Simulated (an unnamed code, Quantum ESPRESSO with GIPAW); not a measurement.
**Solid-state NMR of AlCl3 by GIPAW**

Aim: the magnetic shielding tensor of every site in AlCl3 and the field gradients at its nuclei.

Method: DFT, PBEsol, plane-wave PAW (pslibrary 1.0.0 recipes), scalar-relativistic, GIPAW; a patched development version of the program, in Quantum ESPRESSO with GIPAW 8.0dev (patched build).

**1. The starting structure**

It takes space group C2/m (No. 12, monoclinic). Conventional cell: a = 5.932 Å, b = 10.275 Å, c = 6.553 Å, α = 90.00°, β = 107.04°, γ = 90.00°. Nearest to Cl lie 2 Al at 2.32 Å. Nearest to Al lie 6 Cl at 2.32 Å. Farther neighbours and most contacts between anions are not listed.

Coordinates:

```cif
data_structure
_symmetry_space_group_name_H-M 'P 1'
_symmetry_Int_Tables_number 1
_cell_length_a 5.9322
_cell_length_b 5.9322
_cell_length_c 6.5533
_cell_angle_alpha 98.422
_cell_angle_beta 98.422
_cell_angle_gamma 120.007
_cell_volume 190.95
loop_
_atom_site_label
_atom_site_type_symbol
_atom_site_fract_x
_atom_site_fract_y
_atom_site_fract_z
_atom_site_occupancy
Cl1 Cl 0.79080 0.79080 0.78769 1
Cl2 Cl 0.20920 0.20920 0.21231 1
Cl3 Cl 0.43140 0.07212 0.78801 1
Cl4 Cl 0.92788 0.56860 0.21199 1
Cl5 Cl 0.56860 0.92788 0.21199 1
Cl6 Cl 0.07212 0.43140 0.78801 1
Al7 Al 0.16666 0.83334 0.00000 1
Al8 Al 0.83334 0.16666 0.00000 1
```

The cell is an entry of the Crystallography Open Database.

This structure had its atoms and cell relaxed beforehand (DFT, PBEsol, plane-wave PAW (pslibrary 1.0.0 recipes), Quantum ESPRESSO with GIPAW), starting from the database entry, since shieldings follow bond lengths closely.

**2. Ground state**

GIPAW is a response on top of the ground state, so the wavefunctions come first. Their errors pass straight into the induced current, hence the tight threshold. No empty states are asked for: the response is solved without them. The mesh has a spacing of 0.43 Å⁻¹ at most. The PAW files were made with ld1.x from the pslibrary 1.0.0 recipes, with GIPAW reconstruction switched on.

Contents of scf.in:

```
&control
  calculation = 'scf'
  prefix = 'x'
  outdir = './tmp/'
  pseudo_dir = './'
/
&system
  ibrav = 0
  nat = 8
  ntyp = 2
  ecutwfc = 55
  ecutrho = 330
  nbnd = 24
/
&electrons
  conv_thr = 1.0d-10
  mixing_beta = 0.7
  electron_maxstep = 100
/
ATOMIC_SPECIES
  Cl 35.450 Cl.pbesol-n-kjpaw_psl.1.0.0-gipaw.UPF
  Al 26.982 Al.pbesol-n-kjpaw_psl.1.0.0-gipaw.UPF
CELL_PARAMETERS angstrom
  2.96578286 -5.13766482 0.00272572
  2.96578286 5.13766482 0.00272572
  -1.92566574 -0.00000000 6.26403930
ATOMIC_POSITIONS crystal
  Cl 0.79079725 0.79079725 0.78768839
  Cl 0.20920275 0.20920275 0.21231161
  Cl 0.43140179 0.07211948 0.78800992
  Cl 0.92788052 0.56859821 0.21199008
  Cl 0.56859821 0.92788052 0.21199008
  Cl 0.07211948 0.43140179 0.78800992
  Al 0.16665994 0.83334006 0.00000000
  Al 0.83334006 0.16665994 0.00000000
K_POINTS automatic
  3 3 3 0 0 0
```

Launch:

```sh
> mpirun -np 4 pw.x -nk 4 -in scf.in > scf.out
```

The program printed:

```text
using ibrav=0 with symmetry is DISCOURAGED, use correct ibrav instead

     bravais-lattice index     =            0
     lattice parameter (alat)  =      11.2103  a.u.
     unit-cell volume          =    1288.5725 (a.u.)^3
     number of atoms/cell      =            8
     number of atomic types    =            2
     number of electrons       =        48.00
     number of Kohn-Sham states=           24
     kinetic-energy cutoff     =      55.0000  Ry
     charge density cutoff     =     330.0000  Ry
     scf convergence threshold =      1.0E-10
     mixing beta               =       0.7000
     number of iterations used =            8  plain     mixing
     Exchange-correlation= SLA-PW-PSX-PSC
                           (   1   4  10   8   0   0   0)
[...]
Cl                7.00    35.45000     Cl( 1.00)
     Al                3.00    26.98200     Al( 1.00)

      4 Sym. Ops., with inversion, found
[...]
number of k points=    10
[...]
Dense  grid:   130459 G-vectors     FFT dimensions: (  72,  72,  72)

     Smooth grid:    71077 G-vectors     FFT dimensions: (  54,  54,  60)

     Check: negative core charge=   -0.000001

     Initial potential from superposition of free atoms

     starting charge      47.9956, renormalised to      48.0000
     Starting wfcs are   32 randomized atomic wfcs

     Self-consistent Calculation

     iteration #  1     ecut=    55.00 Ry     beta= 0.70
     Davidson diagonalization with overlap
     ethr =  1.00E-02,  avg # of iterations =  2.0

     Threshold (ethr) on eigenvalues was too large:
     Diagonalizing with lowered threshold

     Davidson diagonalization with overlap
     ethr =  3.66E-04,  avg # of iterations =  3.4

     total energy              =    -545.40901148 Ry
     estimated scf accuracy    <       0.15457628 Ry

     iteration #  2     ecut=    55.00 Ry     beta= 0.70
     Davidson diagonalization with overlap
     ethr =  3.22E-04,  avg # of iterations =  2.5

     total energy              =    -545.44709673 Ry
     estimated scf accuracy    <       0.02862081 Ry

     iteration #  3     ecut=    55.00 Ry     beta= 0.70
[...]
total energy              =    -545.45232490 Ry
     estimated scf accuracy    <       0.00138634 Ry

[...]
total energy              =    -545.45271777 Ry
[...]
iteration # 10     ecut=    55.00 Ry     beta= 0.70
     Davidson diagonalization with overlap
     ethr =  2.77E-12,  avg # of iterations =  4.9

     total energy              =    -545.45271777 Ry
     estimated scf accuracy    <          3.2E-10 Ry

     iteration # 11     ecut=    55.00 Ry     beta= 0.70
     Davidson diagonalization with overlap
     ethr =  6.74E-13,  avg # of iterations =  2.0

     End of self-consistent calculation
     [one-electron energies left out]

!    total energy              =    -545.45271777 Ry
     total all-electron energy =     -6500.046603 Ry
     estimated scf accuracy    <          3.9E-11 Ry

     The total energy is the sum of the following terms:
     one-electron contribution =     -41.65069697 Ry
     hartree contribution      =      43.07840721 Ry
     xc contribution           =     -69.69936791 Ry
     ewald contribution        =    -144.98936398 Ry
     one-center paw contrib.   =    -332.19169611 Ry

     convergence has been achieved in  11 iterations
[...]
JOB DONE.
```

The job ended after 43 s (4 MPI ranks of Intel Xeon Platinum 8259CL at 2.50GHz (Skylake/Cascade Lake), shared host; peak memory 1 GiB).

It converged in 11 cycles to an estimated accuracy of 4e-11 Ry, on 10 irreducible k-points.

**3. GIPAW: job nmr**

A uniform field breaks periodicity, so gipaw.x applies it as a wave of small q and takes the limit. It solves for the first-order states, builds the induced current and gets the field at each nucleus by Biot–Savart; the PAW spheres add what the smooth waves miss near the nuclei. pawproj makes the reconstruction use the PAW data sets' own projectors.

Contents of nmr.in:

```
&inputgipaw
  job = 'nmr'
  prefix = 'x'
  tmp_dir = './tmp/'
  restart_mode = 'from_scratch'
  verbosity = 'low'
  q_gipaw = 0.01
  spline_ps = .true.
  conv_threshold = 1.0d-11
  use_nmr_macroscopic_shape = .false.
  pawproj(1) = .true.
  pawproj(2) = .true.
/
```

Launch:

```sh
> mpirun -np 4 gipaw.x -in nmr.in > nmr.out
```

The program printed:

```text
[banner, memory and clock lines left out]
[a note of our patched build left out]

     Parallelizing q-star over 1 images

     IMPORTANT: XC functional enforced from input :
     Exchange-correlation= PBESOL
                           (   1   4  10   8   0   0   0)
     Any further DFT definition will be discarded
     Please, verify this is what you really want

     Check: negative core charge=   -0.000001
[...]
alpha_pv=     29.1675 eV

     spline_ps is .false., expect some extrapolation errors

     q-space interpolation up to    66.00 Rydberg

     GIPAW job: nmr
     NMR macroscopic correction: no
[...]
Computing the magnetic susceptibility     isolve=0    ethr=  0.1000E-10
     Starting from scratch
     k-point #    1 of    10      pool #  1    cpu time:       3.3
[...]
End of magnetic susceptibility calculation

     f-sum rule (1st term):
           -51.8444         -0.0000         -0.0001
            -0.0000        -51.8439         -0.0000
            -0.0001          0.0000        -51.8189

     f-sum rule (2nd term):
            -0.8722          0.0000         -0.0000
             0.0000         -0.8721         -0.0000
            -0.0000          0.0000         -0.8837

     f-sum rule (should be   -52.6993):
           -52.7166         -0.0000         -0.0001
            -0.0000        -52.7160         -0.0000
            -0.0002          0.0000        -52.7026

[... susceptibilities left out ...]
     Contributions to the NMR chemical shifts: -------------------------------

     Macroscopic shape contribution in ppm:                    0.00
             0.0000          0.0000          0.0000
             0.0000          0.0000          0.0000
             0.0000          0.0000          0.0000

     Core contribution in ppm:

     Atom  1  Cl  pos: (  0.535016  0.000000  0.832472)  core sigma:        1049.87
     Atom  2  Cl  pos: (  0.140260  0.000000  0.224379)  core sigma:        1049.87
     Atom  3  Cl  pos: ( -0.004064 -0.311159  0.832316)  core sigma:        1049.87
     Atom  4  Cl  pos: (  0.679340 -0.311159  0.224535)  core sigma:        1049.87
     Atom  5  Cl  pos: (  0.679340  0.311159  0.224535)  core sigma:        1049.87
     Atom  6  Cl  pos: ( -0.004064  0.311159  0.832316)  core sigma:        1049.87
     Atom  7  Al  pos: (  0.499943  0.577384  0.000459)  core sigma:         765.91
     Atom  8  Al  pos: (  0.499943 -0.577384  0.000459)  core sigma:         765.91

     Bare contribution in ppm:

     Atom  1  Cl  pos: (  0.535016  0.000000  0.832472)  bare sigma:          47.93
[...]
Atom  2  Cl  pos: (  0.140260  0.000000  0.224379)  bare sigma:          47.93
[...]
Atom  3  Cl  pos: ( -0.004064 -0.311159  0.832316)  bare sigma:          47.82
[...]
Atom  4  Cl  pos: (  0.679340 -0.311159  0.224535)  bare sigma:          47.82
[...]
Atom  5  Cl  pos: (  0.679340  0.311159  0.224535)  bare sigma:          47.82
[...]
Atom  6  Cl  pos: ( -0.004064  0.311159  0.832316)  bare sigma:          47.82
[...]
Atom  7  Al  pos: (  0.499943  0.577384  0.000459)  bare sigma:         -17.46
[...]
Atom  8  Al  pos: (  0.499943 -0.577384  0.000459)  bare sigma:         -17.46
[...]
Diamagnetic contribution in ppm:

     Atom  1  Cl  pos: (  0.535016  0.000000  0.832472)  dia sigma:          -8.05
[...]
Atom  2  Cl  pos: (  0.140260  0.000000  0.224379)  dia sigma:          -8.05
[...]
Atom  3  Cl  pos: ( -0.004064 -0.311159  0.832316)  dia sigma:          -8.05
[...]
Atom  4  Cl  pos: (  0.679340 -0.311159  0.224535)  dia sigma:          -8.05
[...]
Atom  5  Cl  pos: (  0.679340  0.311159  0.224535)  dia sigma:          -8.05
[...]
Atom  6  Cl  pos: ( -0.004064  0.311159  0.832316)  dia sigma:          -8.05
[...]
Atom  7  Al  pos: (  0.499943  0.577384  0.000459)  dia sigma:           1.91
[...]
Atom  8  Al  pos: (  0.499943 -0.577384  0.000459)  dia sigma:           1.91
[...]
Paramagnetic contribution in ppm:

     Atom  1  Cl  pos: (  0.535016  0.000000  0.832472)  para sigma:        -654.44
[...]
Atom  2  Cl  pos: (  0.140260  0.000000  0.224379)  para sigma:        -654.44
[...]
Atom  3  Cl  pos: ( -0.004064 -0.311159  0.832316)  para sigma:        -655.28
[...]
Atom  4  Cl  pos: (  0.679340 -0.311159  0.224535)  para sigma:        -655.28
[...]
Atom  5  Cl  pos: (  0.679340  0.311159  0.224535)  para sigma:        -655.28
[...]
Atom  6  Cl  pos: ( -0.004064  0.311159  0.832316)  para sigma:        -655.28
[...]
Atom  7  Al  pos: (  0.499943  0.577384  0.000459)  para sigma:        -225.19
[...]
Atom  8  Al  pos: (  0.499943 -0.577384  0.000459)  para sigma:        -225.19
[...]
Paramagnetic US occ-occ contribution in ppm:

     Atom  1  Cl  pos: (  0.535016  0.000000  0.832472)  para_oo sigma:          -0.78
[...]
Atom  2  Cl  pos: (  0.140260  0.000000  0.224379)  para_oo sigma:          -0.78
[...]
Atom  3  Cl  pos: ( -0.004064 -0.311159  0.832316)  para_oo sigma:          -0.79
[...]
Atom  4  Cl  pos: (  0.679340 -0.311159  0.224535)  para_oo sigma:          -0.79
[...]
Atom  5  Cl  pos: (  0.679340  0.311159  0.224535)  para_oo sigma:          -0.79
[...]
Atom  6  Cl  pos: ( -0.004064  0.311159  0.832316)  para_oo sigma:          -0.79
[...]
Atom  7  Al  pos: (  0.499943  0.577384  0.000459)  para_oo sigma:          -0.74
[...]
Atom  8  Al  pos: (  0.499943 -0.577384  0.000459)  para_oo sigma:          -0.74
[...]
Paramagnetic US L_R Q_R contribution in ppm:

     Atom  1  Cl  pos: (  0.535016  0.000000  0.832472)  para_lq sigma:         160.89
[...]
Atom  2  Cl  pos: (  0.140260  0.000000  0.224379)  para_lq sigma:         160.89
[...]
Atom  3  Cl  pos: ( -0.004064 -0.311159  0.832316)  para_lq sigma:         160.87
[...]
Atom  4  Cl  pos: (  0.679340 -0.311159  0.224535)  para_lq sigma:         160.87
[...]
Atom  5  Cl  pos: (  0.679340  0.311159  0.224535)  para_lq sigma:         160.87
[...]
Atom  6  Cl  pos: ( -0.004064  0.311159  0.832316)  para_lq sigma:         160.87
[...]
Atom  7  Al  pos: (  0.499943  0.577384  0.000459)  para_lq sigma:           7.91
[...]
Atom  8  Al  pos: (  0.499943 -0.577384  0.000459)  para_lq sigma:           7.91
[...]
Total NMR chemical shifts in ppm: ---------------------------------------
     (adopting the Simpson convention for anisotropy and asymmetry)-----------

     Atom  1  Cl  pos: (  0.535016  0.000000  0.832472)  Total sigma:         595.41
           503.9799          0.0000         88.4449
            -0.0000        717.7814          0.0000
            94.7076          0.0000        564.4662

     Cl      1    anisotropy:   -236.44    eta:    0.5527
[...]
Atom  2  Cl  pos: (  0.140260  0.000000  0.224379)  Total sigma:         595.41
[... its tensor is left out ...]
     Atom  3  Cl  pos: ( -0.004064 -0.311159  0.832316)  Total sigma:         594.44
           662.4399        -91.7214        -44.5007
           -91.6964        556.7526        -77.1910
           -47.7007        -82.4933        564.1184

     Cl      3    anisotropy:   -236.27    eta:    0.5364
[...]
Atom  4  Cl  pos: (  0.679340 -0.311159  0.224535)  Total sigma:         594.44
[... its tensor is left out ...]
     Atom  5  Cl  pos: (  0.679340  0.311159  0.224535)  Total sigma:         594.44
[... its tensor is left out ...]
     Atom  6  Cl  pos: ( -0.004064  0.311159  0.832316)  Total sigma:         594.44
[... its tensor is left out ...]
     Atom  7  Al  pos: (  0.499943  0.577384  0.000459)  Total sigma:         532.33
           536.0140          0.0000         -0.0281
             0.0000        535.9774         -0.0000
             0.0205          0.0000        524.9974

     Al      7    anisotropy:    -11.00    eta:    0.0050
[...]
Atom  8  Al  pos: (  0.499943 -0.577384  0.000459)  Total sigma:         532.33
[... its tensor is left out ...]
```

Wall time 5.1 min (4 MPI ranks); peak memory 0.61 GiB.

The f-sum rule is met to 0.017 of 52.7 (0.03 %). Converged shieldings require that this miss be small, but a small miss does not prove them.

From the symmetric part of each tensor, with principal values σ11 ≤ σ22 ≤ σ33: σ_iso is their mean, the span is σ33 − σ11 and the skew 3(σ_iso − σ22)/span. (gipaw.x prints an anisotropy in another convention.)

| site | atom no. | atoms in cell | σ_iso (ppm) | span (ppm) | skew |
| --- | --- | --- | --- | --- | --- |
| Cl(1) | 1 | 2 | 595.4 | 280.0 | -0.38 |
| Cl(2) | 3 | 4 | 594.4 | 278.5 | -0.39 |
| Al | 7 | 2 | 532.3 | 11.0 | -0.99 |

The macroscopic shape term is switched off. For a spherical sample the valence susceptibility of this run would add about 9 ppm to every site, a rough estimate, since the susceptibility converges slowly and lacks part of the PAW terms. Differences within the crystal don't depend on it, but shieldings of different compounds can't be compared to better than a few ppm without it.

In this run the largest span is that of Cl(1) (site symmetry m), with principal values 437.8, 630.7 and 717.8 ppm.

How the isotropic values are made up (ppm). The core part is that of the free atom's core; bare is the current of the smooth valence states; the last two are what the PAW spheres add to the diamagnetic and the paramagnetic current:

| site | core | bare | reconstruction, dia | reconstruction, para |
| --- | --- | --- | --- | --- |
| Cl(1) | 1049.9 | 47.9 | -8.1 | -494.3 |
| Cl(2) | 1049.9 | 47.8 | -8.1 | -495.2 |
| Al | 765.9 | -17.5 | 1.9 | -218.0 |

(Continued in part 2 of 2.)

[Banner, clock, file and message-heading lines were taken out of the pw.x and gipaw.x logs.]

[Logs are printed without paths, hosts, clocks, repeated set-up lines and the standing remarks that a program may print on its own settings, such as how far it seeks lower states.]

[Hosts, paths, dates, database ids (printed as entryN), source tags and the programs' standing remarks are cut or masked in the printed files.]

[Where no reference line passes its bar on scatter, no shift is given, so a measured shift of this compound may stand uncompared.]
